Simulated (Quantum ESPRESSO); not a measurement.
# Angle-resolved view of monolayer ZrF4, part 5 of 6

Aim: the bands that angle-resolved photoemission would see on monolayer ZrF4, and the vacuum level.

Quantum ESPRESSO 7.5; DFT, PBEsol, plane waves, ultrasoft GBRV pseudopotentials, scalar-relativistic.

So far: The starting structure; The crystal that the slab is cut from; Relaxing the atoms; Self-consistent run; Planar potential and vacuum level; Projected DOS and spectra.

### 6. Projected DOS and spectra (continued)

Maxima picked by a test of local sharpness, so broad peaks and shoulders can be missing; peaks within 0.45 eV of a curve's cut are left out. Valence peaks, by row, the first 40 of 46 rows:

| photon energy (eV) | binding energy (eV) | height (% of the maximum within 13 eV) | main shell | its share (%) |
| --- | --- | --- | --- | --- |
| 21.2 | 5.182 | 15.38 | F 2p | 60.65 |
| 21.2 | 4.732 | 25.29 | F 2p | 67.71 |
| 21.2 | 3.132 | 67.12 | F 2p | 73.88 |
| 21.2 | 1.982 | 47.16 | F 2p | 81.16 |
| 21.2 | 0.4819 | 100 | F 2p | 93.63 |
| 60 | 25.48 | 15.09 | Zr 4p | 67.49 |
| 60 | 21.23 | 7.535 | F 2s | 92.47 |
| 60 | 20.53 | 7.77 | F 2s | 87.88 |
| 60 | 19.38 | 11.59 | F 2s | 95.7 |
| 60 | 17.98 | 10.43 | F 2s | 99.4 |
| 60 | 4.732 | 17.37 | F 2p | 98.23 |
| 60 | 3.082 | 50.66 | F 2p | 98.97 |
| 60 | 2.682 | 47.31 | F 2p | 99.52 |
| 60 | 2.032 | 41.14 | F 2p | 98.19 |
| 60 | 0.4819 | 100 | F 2p | 99.76 |
| 1254 | 25.48 | 1018 | Zr 4p | 89.64 |
| 1254 | 21.23 | 263.4 | F 2s | 85.52 |
| 1254 | 20.53 | 296.7 | F 2s | 74.36 |
| 1254 | 19.38 | 346 | F 2s | 95.27 |
| 1254 | 17.98 | 312.5 | F 2s | 98.51 |
| 1254 | 5.182 | 19.21 | Zr 4d | 48.69 |
| 1254 | 4.732 | 31.63 | F 2p | 51.41 |
| 1254 | 3.132 | 75.44 | F 2p | 62.37 |
| 1254 | 1.982 | 65.77 | F 2p | 54.77 |
| 1254 | 0.4819 | 100 | F 2p | 87.9 |
| 1487 | 25.48 | 1299 | Zr 4p | 90.46 |
| 1487 | 21.23 | 313 | F 2s | 84.74 |
| 1487 | 20.53 | 357.3 | F 2s | 72.71 |
| 1487 | 19.38 | 406.5 | F 2s | 95.41 |
| 1487 | 17.98 | 368.2 | F 2s | 98.38 |
| 1487 | 5.182 | 20.21 | Zr 4d | 50.44 |
| 1487 | 4.732 | 33.23 | F 2p | 48.18 |
| 1487 | 3.132 | 77.47 | F 2p | 59.8 |
| 1487 | 1.982 | 69.41 | F 2p | 51.08 |
| 1487 | 0.4819 | 100 | F 2p | 86.48 |
| 8048 | 25.48 | 5970 | Zr 4p | 93.67 |
| 8048 | 21.23 | 1024 | F 2s | 79.58 |
| 8048 | 20.53 | 1256 | F 2s | 63.58 |
| 8048 | 19.38 | 1246 | F 2s | 95.35 |
| 8048 | 17.98 | 1138 | F 2s | 97.53 |

The intensity has structure finer than the step of the table below, so its rows give means over 1 eV, whole bins alone (the curve runs from -27.5 to 1.39 eV). Peaks (eV: height): F K -2.9: 66.1, -0.5: 99.3; F K, E along x -3.0: 50.3, -0.5: 128; F K, E along y -3.0: 50.3, -0.5: 128; F K, E along z -2.9: 98.4, 0.0: 90.2; Zr L-beta2 -19.4: 26.6, -3.2: 99.9.

Shapes are the site's partial DOS without matrix elements, which overweights lines from ligand s bands. Intensity against emission energy less the core level's binding energy, zero at the valence-band maximum; means over each step; values in % of the unpolarised maximum:

| emission energy less the core level's binding energy (eV) | F K | F K, E along x | F K, E along y | F K, E along z | Zr L-beta2 |
| --- | --- | --- | --- | --- | --- |
| -27 | 0.0392 | 0.0315 | 0.0315 | 0.0546 | 1.31 |
| -26 | 0.516 | 0.277 | 0.277 | 0.993 | 2.39 |
| -25 | 1.13 | 1.08 | 1.08 | 1.23 | 3.28 |
| -24 | 0.0858 | 0.0960 | 0.0960 | 0.0654 | 3.51 |
| -23 | 0.0334 | 0.0329 | 0.0329 | 0.0345 | 6.30 |
| -22 | 0.0387 | 0.0425 | 0.0425 | 0.0311 | 16.0 |
| -21 | 0.0924 | 0.121 | 0.121 | 0.0351 | 23.0 |
| -20 | 0.0913 | 0.0650 | 0.0650 | 0.144 | 23.3 |
| -19 | 0.113 | 0.0349 | 0.0349 | 0.270 | 21.7 |
| -18 | 0.0469 | 0.0363 | 0.0363 | 0.0681 | 8.66 |
| -17 | 0.0416 | 0.0404 | 0.0404 | 0.0442 | 4.03 |
| -16 | 0.0461 | 0.0461 | 0.0461 | 0.0462 | 2.61 |
| -15 | 0.0532 | 0.0536 | 0.0536 | 0.0524 | 2.08 |
| -14 | 0.0625 | 0.0633 | 0.0633 | 0.0609 | 1.90 |
| -13 | 0.0748 | 0.0761 | 0.0761 | 0.0722 | 1.94 |
| -12 | 0.0915 | 0.0935 | 0.0935 | 0.0873 | 2.13 |
| -11 | 0.115 | 0.118 | 0.118 | 0.108 | 2.52 |
| -10 | 0.149 | 0.155 | 0.155 | 0.138 | 3.19 |
| -9 | 0.204 | 0.214 | 0.214 | 0.182 | 4.35 |
| -8 | 0.299 | 0.323 | 0.323 | 0.252 | 6.57 |
| -7 | 0.513 | 0.580 | 0.580 | 0.377 | 11.7 |
| -6 | 2.16 | 2.92 | 2.92 | 0.645 | 27.1 |
| -5 | 14.7 | 21.3 | 21.3 | 1.52 | 55.5 |
| -4 | 23.3 | 30.0 | 30.0 | 10.0 | 78.8 |
| -3 | 60.7 | 49.7 | 49.7 | 82.9 | 95.5 |
| -2 | 41.3 | 27.2 | 27.2 | 69.6 | 75.2 |
| -1 | 49.6 | 63.4 | 63.4 | 22.2 | 65.9 |
| 0 | 55.9 | 52.2 | 52.2 | 63.3 | 37.7 |

The spectra weight each projected shell by its atomic cross section (Dirac–Hartree–Slater) and angular factor, for unpolarised light with the analyser at 90° from the beam. Broadening, on top of any smearing of the DOS itself: a Gaussian of 0.3 eV and a Lorentzian of 0.1 eV plus 0 times the binding energy (full widths). Each atom is damped by exp[−depth/(λ cos θ)], θ = 0° from the normal, λ from the universal curve. Curves are cut 10 eV under the photon energy, above any shell that the free atom's threshold puts out of reach, or at the lower edge of the window: 11.2 eV at 21.2 eV, 27.5 eV at 60 eV, 27.5 eV at 1253.6 eV, 27.5 eV at 1486.7 eV and 27.5 eV at 8047.8 eV. Dipole terms alone, which is rough above 3 keV; no background, satellites or final-state effects.

How the area divides among the shells (%):

| shell | 21.2 eV | 60 eV | 1253.6 eV | 1486.7 eV | 8047.8 eV |
| --- | --- | --- | --- | --- | --- |
| F 2s | 0.0 | 10.2 | 40.4 | 39.5 | 33.5 |
| F 2p | 82.8 | 85.2 | 10.0 | 8.2 | 1.2 |
| Zr 4p | 0.0 | 3.9 | 44.9 | 48.0 | 63.1 |
| Zr 4d | 17.1 | 0.6 | 4.1 | 3.7 | 0.9 |

### 7. Bands by layer

The bands are solved at chosen points on the fixed potential, and their plane-wave coefficients give each state's share by layer.

Input file bands.in:

```
&control
  calculation = 'bands'
  prefix = 'pes'
  outdir = './tmp'
  pseudo_dir = './pp'
  verbosity = 'high'
/
&system
  ibrav = 0
  nat = 5
  ntyp = 2
  ecutwfc = 40.0
  ecutrho = 200.0
  occupations = 'smearing'
  nbnd = 29
  smearing = 'fd'
  degauss = 0.00147
/
&electrons
  conv_thr = 3e-08
  mixing_beta = 0.3
  electron_maxstep = 120
  mixing_mode = 'local-TF'
  diago_full_acc = .true.
/
ATOMIC_SPECIES
F 18.9984 f_pbesol_v1.4.uspp.F.UPF
Zr 91.2240 zr_pbesol_v1.uspp.F.UPF
CELL_PARAMETERS angstrom
 4.153598960 0.000000000 0.000000000
 0.000000000 4.153598960 0.000000000
 0.000000000 0.000000000 18.891422900
ATOMIC_POSITIONS crystal
F 0.000000000 0.000000000 0.601149600
Zr 0.000000000 0.000000000 0.500000000
F 0.000000000 0.500000000 0.500000000
F 0.500000000 0.000000000 0.500000000
F 0.000000000 0.000000000 0.398850400
K_POINTS crystal
48
 0.50000000 0.50000000 0.00000000 1
 0.47500000 0.47500000 0.00000000 1
 0.45000000 0.45000000 0.00000000 1
 0.42500000 0.42500000 0.00000000 1
 0.40000000 0.40000000 0.00000000 1
 0.37500000 0.37500000 0.00000000 1
 ! [... 40 more points ...]
 0.50000000 0.42857143 0.00000000 1
 0.50000000 0.46428571 0.00000000 1
```

Command:

```console
> OMP_NUM_THREADS=1 mpirun -n 4 pw.x -nk 4 -in bands.in > bands.out
```

What it wrote:

```text
[banner, memory and clock lines left out]
Program PWSCF v.7.5 starts

          URL

     Atomic positions and unit cell read from directory:
     ./tmp/pes.save/

     Message from routine setup:
     using ibrav=0 with symmetry is DISCOURAGED, use correct ibrav instead

     G-vector sticks info

     bravais-lattice index     =            0
     lattice parameter (alat)  =       7.8492  a.u.
     unit-cell volume          =    2199.4313 (a.u.)^3
     number of atoms/cell      =            5
     number of atomic types    =            2
     number of electrons       =        40.00
     number of Kohn-Sham states=           29
     kinetic-energy cutoff     =      40.0000  Ry
     charge density cutoff     =     200.0000  Ry
     Exchange-correlation= SLA  PW   PSX  PSC
                           (   1   4  10   8   0   0   0)

     celldm(1)=   7.849164  celldm(2)=   0.000000  celldm(3)=   0.000000
     celldm(4)=   0.000000  celldm(5)=   0.000000  celldm(6)=   0.000000

     crystal axes: (cart. coord. in units of alat)
               a(1) = (   1.000000   0.000000   0.000000 )
               a(2) = (   0.000000   1.000000   0.000000 )
               a(3) = (   0.000000   0.000000   4.548206 )

     reciprocal axes: (cart. coord. in units 2 pi/alat)
               b(1) = (  1.000000  0.000000  0.000000 )
               b(2) = (  0.000000  1.000000  0.000000 )
               b(3) = (  0.000000  0.000000  0.219867 )

     PseudoPot. # 1 for F  read from file:
     ./pp/f_pbesol_v1.4.uspp.F.UPF
     Pseudo is Ultrasoft, Zval =  7.0
     Generated by new atomic code, or converted to UPF format
     Using radial grid of  799 points,  4 beta functions with:
                l(1) =   0
                l(2) =   0
                l(3) =   1
                l(4) =   1
     Q(r) pseudized with  8 coefficients,  rinner =    0.950   0.950   0.950

     PseudoPot. # 2 for Zr read from file:
     ./pp/zr_pbesol_v1.uspp.F.UPF
     Pseudo is Ultrasoft + core correction, Zval = 12.0
     Generated by new atomic code, or converted to UPF format
     Using radial grid of  887 points,  6 beta functions with:
                l(1) =   0
                l(2) =   0
                l(3) =   1
                l(4) =   1
                l(5) =   2
                l(6) =   2
     Q(r) pseudized with  6 coefficients,  rinner =    1.200   1.200   1.200
                                                       1.200   1.200

     atomic species   valence    mass     pseudopotential
     F                 7.00    18.99840     F ( 1.00)
     Zr               12.00    91.22400     Zr( 1.00)

     16 Sym. Ops., with inversion, found

                                    s                        frac. trans.

      isym =  1     identity

 cryst.   s( 1) = (     1          0          0      )
                  (     0          1          0      )
                  (     0          0          1      )

 cart.    s( 1) = (  1.0000000  0.0000000  0.0000000 )
                  (  0.0000000  1.0000000  0.0000000 )
                  (  0.0000000  0.0000000  1.0000000 )

      isym =  2     180 deg rotation - cart. axis [0,0,1]

 cryst.   s( 2) = (    -1          0          0      )
                  (     0         -1          0      )
                  (     0          0          1      )

 cart.    s( 2) = ( -1.0000000  0.0000000  0.0000000 )
                  (  0.0000000 -1.0000000  0.0000000 )
                  (  0.0000000  0.0000000  1.0000000 )

      isym =  3     180 deg rotation - cart. axis [0,1,0]

 cryst.   s( 3) = (    -1          0          0      )
                  (     0          1          0      )
                  (     0          0         -1      )

 cart.    s( 3) = ( -1.0000000  0.0000000  0.0000000 )
                  (  0.0000000  1.0000000  0.0000000 )
                  (  0.0000000  0.0000000 -1.0000000 )

      isym =  4     180 deg rotation - cart. axis [1,0,0]

 cryst.   s( 4) = (     1          0          0      )
                  (     0         -1          0      )
                  (     0          0         -1      )

 cart.    s( 4) = (  1.0000000  0.0000000  0.0000000 )
                  (  0.0000000 -1.0000000  0.0000000 )
                  (  0.0000000  0.0000000 -1.0000000 )

      isym =  5     180 deg rotation - cart. axis [1,1,0]

 cryst.   s( 5) = (     0          1          0      )
[...]
cart.    s( 5) = (  0.0000000  1.0000000  0.0000000 )
[...]
isym =  6     180 deg rotation - cart. axis [1,-1,0]

 cryst.   s( 6) = (     0         -1          0      )
[...]
cart.    s( 6) = (  0.0000000 -1.0000000  0.0000000 )
[...]
isym =  7      90 deg rotation - cart. axis [0,0,-1]

 cryst.   s( 7) = (     0         -1          0      )
[...]
cart.    s( 7) = (  0.0000000  1.0000000  0.0000000 )
[...]
isym =  8      90 deg rotation - cart. axis [0,0,1]

 cryst.   s( 8) = (     0          1          0      )
[...]
cart.    s( 8) = (  0.0000000 -1.0000000  0.0000000 )
[...]
isym =  9     inversion

 cryst.   s( 9) = (    -1          0          0      )
[...]
cart.    s( 9) = ( -1.0000000  0.0000000  0.0000000 )
[...]
isym = 10     inv. 180 deg rotation - cart. axis [0,0,1]

 cryst.   s(10) = (     1          0          0      )
[...]
cart.    s(10) = (  1.0000000  0.0000000  0.0000000 )
[...]
isym = 11     inv. 180 deg rotation - cart. axis [0,1,0]

 cryst.   s(11) = (     1          0          0      )
[...]
cart.    s(11) = (  1.0000000  0.0000000  0.0000000 )
[...]
isym = 12     inv. 180 deg rotation - cart. axis [1,0,0]

 cryst.   s(12) = (    -1          0          0      )
[...]
cart.    s(12) = ( -1.0000000  0.0000000  0.0000000 )
[...]
isym = 13     inv. 180 deg rotation - cart. axis [1,1,0]

 cryst.   s(13) = (     0         -1          0      )
[...]
cart.    s(13) = (  0.0000000 -1.0000000  0.0000000 )
[...]
isym = 14     inv. 180 deg rotation - cart. axis [1,-1,0]

 cryst.   s(14) = (     0          1          0      )
[...]
cart.    s(14) = (  0.0000000  1.0000000  0.0000000 )
[...]
isym = 15     inv.  90 deg rotation - cart. axis [0,0,-1]

 cryst.   s(15) = (     0          1          0      )
                  (    -1          0          0      )
                  (     0          0         -1      )

[...]
k(   12) = (   0.2250000   0.2250000   0.0000000), wk =   0.0416667
        k(   13) = (   0.2000000   0.2000000   0.0000000), wk =   0.0416667
        k(   14) = (   0.1750000   0.1750000   0.0000000), wk =   0.0416667
        k(   15) = (   0.1500000   0.1500000   0.0000000), wk =   0.0416667
        k(   16) = (   0.1250000   0.1250000   0.0000000), wk =   0.0416667
[...]
cryst. coord.
[...]
k(   41) = (   0.5000000   0.2142857   0.0000000), wk =   0.0416667
        k(   42) = (   0.5000000   0.2500000   0.0000000), wk =   0.0416667
        k(   43) = (   0.5000000   0.2857143   0.0000000), wk =   0.0416667
        k(   44) = (   0.5000000   0.3214286   0.0000000), wk =   0.0416667
        k(   45) = (   0.5000000   0.3571429   0.0000000), wk =   0.0416667
        k(   46) = (   0.5000000   0.3928571   0.0000000), wk =   0.0416667
        k(   47) = (   0.5000000   0.4285714   0.0000000), wk =   0.0416667
        k(   48) = (   0.5000000   0.4642857   0.0000000), wk =   0.0416667

     Dense  grid:   105157 G-vectors     FFT dimensions: (  36,  36, 162)

     Smooth grid:    75087 G-vectors     FFT dimensions: (  32,  32, 144)

     Dynamical RAM for                 wfc:       4.16 MB

     Dynamical RAM for     wfc (w. buffer):       4.16 MB

     Dynamical RAM for           str. fact:       3.21 MB

     Dynamical RAM for           local pot:       0.00 MB

     Dynamical RAM for          nlocal pot:       7.17 MB

     Dynamical RAM for                qrad:       2.27 MB

     Dynamical RAM for          rho,v,vnew:       9.62 MB

     Dynamical RAM for           G-vectors:       6.59 MB

     Dynamical RAM for          h,s,v(r/c):       0.15 MB

     Dynamical RAM for          <psi|beta>:       0.02 MB

     Dynamical RAM for                 psi:       8.32 MB

     Dynamical RAM for                hpsi:       8.32 MB

     Dynamical RAM for                spsi:       8.32 MB

     Dynamical RAM for      wfcinit/wfcrot:       8.34 MB

     Dynamical RAM for           addusdens:      77.42 MB

     The potential is recalculated from file :
     ./tmp/pes.save/charge-density

     negative rho (up, down):  6.947E-02 0.000E+00
     Starting wfcs are   29 randomized atomic wfcs

     Band Structure Calculation
     Davidson diagonalization with overlap

     Computing kpt #:     1  of    12 on this pool

     Computing kpt #:     2  of    12 on this pool

     Computing kpt #:     3  of    12 on this pool

     Computing kpt #:     4  of    12 on this pool

     Computing kpt #:     5  of    12 on this pool

     Computing kpt #:     6  of    12 on this pool

     Computing kpt #:     7  of    12 on this pool

     Computing kpt #:     8  of    12 on this pool

     Computing kpt #:     9  of    12 on this pool

     Computing kpt #:    10  of    12 on this pool

     Computing kpt #:    11  of    12 on this pool

     Computing kpt #:    12  of    12 on this pool

     ethr =  7.50E-11,  avg # of iterations = 33.6

     End of band structure calculation

          k = 0.5000 0.5000 0.0000 (  9392 PWs)   bands (ev):

   -54.3010 -33.2677 -33.2677 -33.0507 -27.8576 -27.8576 -26.9508 -25.5573
   -12.9720 -12.6554 -11.6530 -10.8390 -10.8390  -9.5497  -9.5284  -8.0966
    -8.0966  -8.0634  -8.0634  -7.5970  -0.9813  -0.4812  -0.4812   3.2753
     4.1606   4.2796   4.4136   4.8132   4.8132

          k = 0.4750 0.4750 0.0000 (  9418 PWs)   bands (ev):

   -54.3011 -33.2642 -33.2641 -33.0507 -27.8653 -27.8651 -26.9508 -25.5573
   -12.9594 -12.6441 -11.6457 -10.8365 -10.8350  -9.5542  -9.5286  -8.0960
    -8.0957  -8.0660  -8.0655  -7.5970  -0.9931  -0.4877  -0.4869   3.2468
     4.1381   4.2371   4.2747   4.8302   4.9644

          k = 0.4500 0.4500 0.0000 (  9404 PWs)   bands (ev):

   -54.3013 -33.2537 -33.2536 -33.0510 -27.8883 -27.8875 -26.9509 -25.5574
   -12.9218 -12.6104 -11.6238 -10.8290 -10.8230  -9.5675  -9.5294  -8.0941
    -8.0930  -8.0737  -8.0718  -7.5969  -1.0283  -0.5071  -0.5041   3.1641
     3.8941   4.1255   4.2540   4.8793   5.1727

          k = 0.4250 0.4250 0.0000 (  9414 PWs)   bands (ev):

   -54.3016 -33.2364 -33.2361 -33.0513 -27.9260 -27.9243 -26.9512 -25.5576
   -12.8598 -12.5551 -11.5876 -10.8165 -10.8033  -9.5892  -9.5308  -8.0909
    -8.0887  -8.0865  -8.0823  -7.5969  -1.0862  -0.5386  -0.5322   3.0334
     3.5546   4.0623   4.2017   4.9553   5.3150

          k = 0.4000 0.4000 0.0000 (  9437 PWs)   bands (ev):

   -54.3021 -33.2125 -33.2119 -33.0518 -27.9776 -27.9747 -26.9515 -25.5579
   -12.7747 -12.4793 -11.5376 -10.7992 -10.7759  -9.6186  -9.5327  -8.1042
    -8.0970  -8.0865  -8.0828  -7.5969  -1.1658  -0.5809  -0.5704   2.8623
     3.2098   3.9765   4.0997   5.0533   5.2426

          k = 0.3750 0.3750 0.0000 (  9441 PWs)   bands (ev):

   -54.3027 -33.1822 -33.1814 -33.0524 -28.0421 -28.0375 -26.9519 -25.5582
[...]
2.8685   3.8661   3.9433   4.9673   5.1695

          k = 0.3500 0.3500 0.0000 (  9433 PWs)   bands (ev):

[...]
2.5344   3.7313   3.7470   4.6890   5.2130

          k = 0.3250 0.3250 0.0000 (  9405 PWs)   bands (ev):

[...]
2.2094   3.5306   3.5751   4.4296   5.0350

          k = 0.3000 0.3000 0.0000 (  9397 PWs)   bands (ev):

[...]
1.9037   3.3095   3.4026   4.1906   4.8274

          k = 0.2750 0.2750 0.0000 (  9399 PWs)   bands (ev):

[...]
1.6238   3.0933   3.2207   3.9705   4.6145

          k = 0.2500 0.2500 0.0000 (  9397 PWs)   bands (ev):

[...]
1.3388   2.8878   3.0368   3.7677   4.4091

          k = 0.2250 0.2250 0.0000 (  9401 PWs)   bands (ev):

[...]
1.0543   2.6966   2.8573   3.5816   4.2176

          k = 0.2000 0.2000 0.0000 (  9399 PWs)   bands (ev):

[...]
0.7761   2.5219   2.6874   3.4123   4.0428

          k = 0.1750 0.1750 0.0000 (  9387 PWs)   bands (ev):

[...]
0.5298   2.3652   2.5308   3.2606   3.8867

          k = 0.1500 0.1500 0.0000 (  9381 PWs)   bands (ev):

[...]
0.3135   2.2278   2.3905   3.1273   3.7501

          k = 0.1250 0.1250 0.0000 (  9367 PWs)   bands (ev):

[...]
0.1228   2.1102   2.2687   3.0131   3.6339

[...]
k = 0.5000 0.2143 0.0000 (  9416 PWs)   bands (ev):

[...]
2.7235   3.8667   3.8905   4.0204   4.6175

          k = 0.5000 0.2500 0.0000 (  9410 PWs)   bands (ev):

[...]
2.8698   3.8940   4.0092   4.0703   4.7667

          k = 0.5000 0.2857 0.0000 (  9426 PWs)   bands (ev):

[...]
3.0406   3.9209   4.1197   4.1442   4.9379

          k = 0.5000 0.3214 0.0000 (  9422 PWs)   bands (ev):

[...]
3.2362   3.9546   4.1658   4.2862   5.1306

          k = 0.5000 0.3571 0.0000 (  9428 PWs)   bands (ev):

[...]
3.4565   3.9971   4.2059   4.4298   5.3441

          k = 0.5000 0.3929 0.0000 (  9420 PWs)   bands (ev):

[...]
-12.8936 -12.5202 -11.5864 -10.8420 -10.7771  -9.5914  -9.5308  -8.1047
    -8.0977  -8.0818  -8.0648  -7.5969  -1.0853  -0.5827  -0.4877   2.9951
     3.7006   4.0481   4.2380   4.5683   5.5769

          k = 0.5000 0.4286 0.0000 (  9432 PWs)   bands (ev):

   -54.3013 -33.2680 -33.2388 -33.0510 -27.9188 -27.8577 -26.9510 -25.5574
   -12.9286 -12.6023 -11.6232 -10.8404 -10.8112  -9.5682  -9.5295  -8.0971
    -8.0899  -8.0818  -8.0641  -7.5970  -1.0286  -0.5276  -0.4842   3.1539
     3.9652   4.1017   4.2612   4.6908   5.3439

          k = 0.5000 0.4643 0.0000 (  9428 PWs)   bands (ev):

   -54.3011 -33.2678 -33.2604 -33.0507 -27.8731 -27.8576 -26.9508 -25.5573
   -12.9597 -12.6434 -11.6455 -10.8394 -10.8320  -9.5544  -9.5286  -8.0967
    -8.0949  -8.0680  -8.0636  -7.5970  -0.9933  -0.4930  -0.4819   3.2457
     4.1442   4.2372   4.2750   4.7798   5.0102

     XML data file, pseudopotentials, collected wavefunctions

                                        0.00s GPU  (     487 calls)
```

It took 28 s on 4 MPI ranks of Arm Neoverse V1, shared host.

[end of part 5 of 6]

[Logs are printed without paths, hosts, clocks, repeated set-up lines and the standing remarks that a program may print on its own settings, such as how far it seeks lower states.]

[Hosts, paths, dates, database ids (printed as entryN), source tags and the programs' standing remarks are cut or masked in the printed files.]

[Maps of the electrostatic potential energy from the unnamed code leave out the sawtooth potential of an applied field or a dipole correction, so their vacuum need not be flat; work functions include it.]
